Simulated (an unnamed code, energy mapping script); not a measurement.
# CrI2: exchange couplings from total energies, part 2 of 2

Wanted: the magnetic order of CrI2, its couplings and an estimate of its ordering temperature, by LDA+U (3.5 eV).

LDA with U = 3.5 eV on Cr d, ortho-atomic projectors; plane waves, U on orthogonalised atomic orbitals unless named otherwise, collinear spin, no spin–orbit coupling.

So far. Step 9 (Order 7: parallel, cell D of 9 atoms): The run ends ferromagnetic. For each magnetic atom its energy differs from the parallel run of the first cell by 0.15 meV, an error that one common reference would have brought in. Step 10 (Uncompensated ++− start in cell D (9 atoms)): The run ends ferrimagnetic, 0.90 meV a magnetic atom below the parallel order of its cell.

### Step 11. Run 9 (parallel; cell E, 9 atoms)

This run holds the same structure in another cell (a 3.947 → 7.109 Å, b 7.590 → 7.109 Å, c 11.970 → 7.590 Å, α 84.1 → 79.5°, β 80.5 → 75.5°, γ 74.9 → 67.2°).

Contents of input.yaml:

```yaml
crystal:
  lattice:
    - [-3.935452, 5.920449, 0.0]
    - [3.935452, 5.920449, 0.0]
    - [-0.462957, 1.973483, -7.313896]
  atoms:
    - { symbol: Cr, position: [0.666666667, 0.666666667, 0.0], spin: 3.0 }
    - { symbol: Cr, position: [0.333333333, 0.333333333, 0.0], spin: 3.0 }
    - { symbol: Cr, position: [0.0, 0.0, 0.0], spin: 3.0 }
    - { symbol: I, position: [0.908129, 0.684117, 0.223262] }
    - { symbol: I, position: [0.574795667, 0.350783667, 0.223262] }
    - { symbol: I, position: [0.241462333, 0.017450333, 0.223262] }
    - { symbol: I, position: [0.091871, 0.315883, 0.776738] }
    - { symbol: I, position: [0.758537667, 0.982549667, 0.776738] }
    - { symbol: I, position: [0.425204333, 0.649216333, 0.776738] }
magnetization:
  spin_polarized: true
kpoints:
  mp_grid: { grid: [4, 4, 4] }
hamiltonian:
  xc: lda
  hubbard:
    sites:
      - { species: Cr, l: d, u_eff: 3.5 }
      - { site: 0, l: d, u_eff: 3.5, starting_ns: [{ spin: up, occupation_matrix: cr1_major }, { spin: down, occupation_matrix: cr1_minor }] }
      - { site: 1, l: d, u_eff: 3.5, starting_ns: [{ spin: up, occupation_matrix: cr1_major }, { spin: down, occupation_matrix: cr1_minor }] }
      - { site: 2, l: d, u_eff: 3.5, starting_ns: [{ spin: up, occupation_matrix: cr1_major }, { spin: down, occupation_matrix: cr1_minor }] }
    projectors: ortho-atomic
    occupation_matrices:
      cr1_major:
        matrix:
          - [0.995, 0.001, 0.0, 0.0, 0.0]
          - [0.001, 0.99, 0.0, -0.004, 0.0]
          - [0.0, 0.0, 0.602, 0.0, 0.234]
          - [0.0, -0.004, 0.0, 0.991, 0.0]
          - [0.0, 0.0, 0.234, 0.0, 0.856]
      cr1_minor:
        matrix:
          - [0.032, -0.006, 0.0, 0.002, 0.0]
          - [-0.006, 0.045, 0.0, 0.012, 0.0]
          - [0.0, 0.0, 0.135, 0.0, -0.064]
          - [0.002, 0.012, 0.0, 0.045, 0.0]
          - [0.0, 0.0, -0.064, 0.0, 0.068]
scf:
  occupations: { method: fermi_dirac, width: 0.05 }
output:
  eigenvalues: true
```

Command:

```
$ dft run input.yaml --threads 4 --pin off --max-ram 8192MiB --backend cpu --events-out ev --progress --plain --runs-dir out
```

Run time: 42 s. Hardware: 4 threads of Arm Neoverse V1, shared host; peak memory 2.1 GiB; 2.7 min of CPU time.

The run ends ferromagnetic. For each magnetic atom its energy differs from the parallel run of the first cell by 0.04 meV, an error that one common reference would have brought in.

### Step 12. Run 10 (uncompensated ++−; cell E, 9 atoms)

This order reverses 1.33 of the 2 neighbours at 3.95 Å, 2.67 of the 4 neighbours at 4.40 Å and 0 of the 4 neighbours at 7.11 Å, counted for an average magnetic atom.

input.yaml: that of step 11 with these lines changed.

```diff
@@ -8,3 +8,3 @@
     - { symbol: Cr, position: [0.333333333, 0.333333333, 0.0], spin: 3.0 }
-    - { symbol: Cr, position: [0.0, 0.0, 0.0], spin: 3.0 }
+    - { symbol: Cr, position: [0.0, 0.0, 0.0], spin: -3.0 }
     - { symbol: I, position: [0.908129, 0.684117, 0.223262] }
@@ -26,3 +26,3 @@
       - { site: 1, l: d, u_eff: 3.5, starting_ns: [{ spin: up, occupation_matrix: cr1_major }, { spin: down, occupation_matrix: cr1_minor }] }
-      - { site: 2, l: d, u_eff: 3.5, starting_ns: [{ spin: up, occupation_matrix: cr1_major }, { spin: down, occupation_matrix: cr1_minor }] }
+      - { site: 2, l: d, u_eff: 3.5, starting_ns: [{ spin: up, occupation_matrix: cr1_minor }, { spin: down, occupation_matrix: cr1_major }] }
     projectors: ortho-atomic
```

Run time: 45 s. Hardware: 4 threads; peak memory 2.2 GiB.

The run ends ferrimagnetic, 0.05 meV a magnetic atom below the parallel order of its cell.

### Step 13. The fit

Each energy difference is a sum of couplings weighted by the pairs that the order reverses. A few near shells are fitted to the differences by least squares. Energies are those extrapolated to zero occupation width, not the free energies F.

Energies from the parallel order of the same cell:

```csv
order,atoms,energy (meV a magnetic atom),moments (μB),moments kept as typed,"opposed neighbours at 3.95, 4.40, 7.11 Å"
parallel in cell A,6,0.00,3.76,yes,"0, 0, 0"
compensated +− in cell A,6,4.52,3.74,yes,"2, 2, 2"
parallel in cell B,6,0.00,3.76,yes,"0, 0, 0"
compensated +− in cell B,6,-2.52,3.75,yes,"0, 4, 4"
parallel in cell C,9,0.00,3.76,yes,"0, 0, 0"
uncompensated ++− in cell C,9,0.84,3.75 to 3.75,yes,"1.33, 1.33, 2.67"
parallel in cell D,9,0.00,3.76,yes,"0, 0, 0"
uncompensated ++− in cell D,9,-0.90,3.75,yes,"0, 2.67, 2.67"
parallel in cell E,9,0.00,3.76,yes,"0, 0, 0"
uncompensated ++− in cell E,9,-0.05,3.75 to 3.75,yes,"1.33, 2.67, 0"
```

Couplings from the energies, with E = −Σ J e·e over ordered pairs:

```csv
pair,distance (Å),neighbours,J (meV)
Cr–Cr,3.95,2,-1.11
Cr–Cr,4.40,4,-1.97
Cr–Cr,7.11,4,-0.816
Cr–Cr,8.10,2,5.02
```

These orders cannot tell some unfitted shells from fitted ones: the value at 3.95 Å holds J(3.95) + J(7.59) + J(9.01), the value at 4.40 Å holds J(4.40) + J(8.53) + 2 J(9.01), the value at 7.11 Å holds J(7.11) + J(9.01) and the value at 8.10 Å holds J(8.10) − J(8.53) − 4 J(9.01); other unfitted shells add to the values wholly or in part. No temperature is drawn.

The script's first fit left out a shell that the energies need; these couplings were computed anew from the same energies.

Limits of this fit: the pairs at 7.59 and 7.89 Å are left out of the fit, though near enough to matter; it misses the energies by up to 0.54 meV, so no temperature is drawn.

### Step 14. Beside the first set of runs

The first set of orders, under PBE+U (3.5 eV), took 44 min of CPU time summed over its finished orders (seed run apart), these 41 min.

```csv
quantity,this set,first set
"J at 3.95 Å, meV",-1.11,-0.0826
"J at 4.40 Å, meV",-1.97,-1.81
"J at 7.11 Å, meV",-0.816,-0.697
"J at 8.10 Å, meV",5.02,4.25
```

The coupling that led in the first set goes from 4.25 to 5.02 meV.

### Step 15. What came out

```
lowest order tried                                              : compensated +− in cell B
largest fitted value (a combination of shells), Cr–Cr at 8.10 Å : 5.02 meV
```

What this shows: Of the orders tried, CrI2 prefers the order “compensated +− in cell B” under LDA+U (3.5 eV), with 0 of 2 neighbours at 3.95 Å, 4 of 4 neighbours at 4.40 Å and 4 of 4 neighbours at 7.11 Å opposed. The coupling at 8.10 Å is 1.2 times that of the first set, at 0.94 times the CPU time. The largest fitted value is 5.0 meV, at 8.10 Å. It is a combination of shells that these orders cannot split, so neither its size nor its sign can be laid on that pair alone. The orders also reverse pairs at 7.59, 7.89 and 8.53 Å, which are not fitted, so the fitted values hold their part too. With 5 differences for 4 couplings the fit misses by 0.54 meV at most, which is not small: farther shells, terms beyond the Heisenberg form or the mesh can cause that. In the fitted orders moments change by up to 0.44 % against the parallel run of the same cell, so their size stays put. The pairs at 7.59, 7.89 and 8.53 Å are nearer than the strongest fitted shell or at most 15 % farther, and these orders do not fix their coupling, so no ordering temperature is given. With a near shell that the orders cannot separate, no temperature is given.

[Logs and program files are shortened in this print: banners, set-up blocks, solver, clock and traceback lines can be left out without a mark of their own.]

[Logs are printed without paths, hosts, clocks, repeated set-up lines and the standing remarks that a program may print on its own settings, such as how far it seeks lower states.]

[Hosts, paths, dates, database ids (printed as entryN), source tags and the programs' standing remarks are cut or masked in the printed files.]

[Where a cell is said to come from a database of computed structures, the database is the Materials Project.]
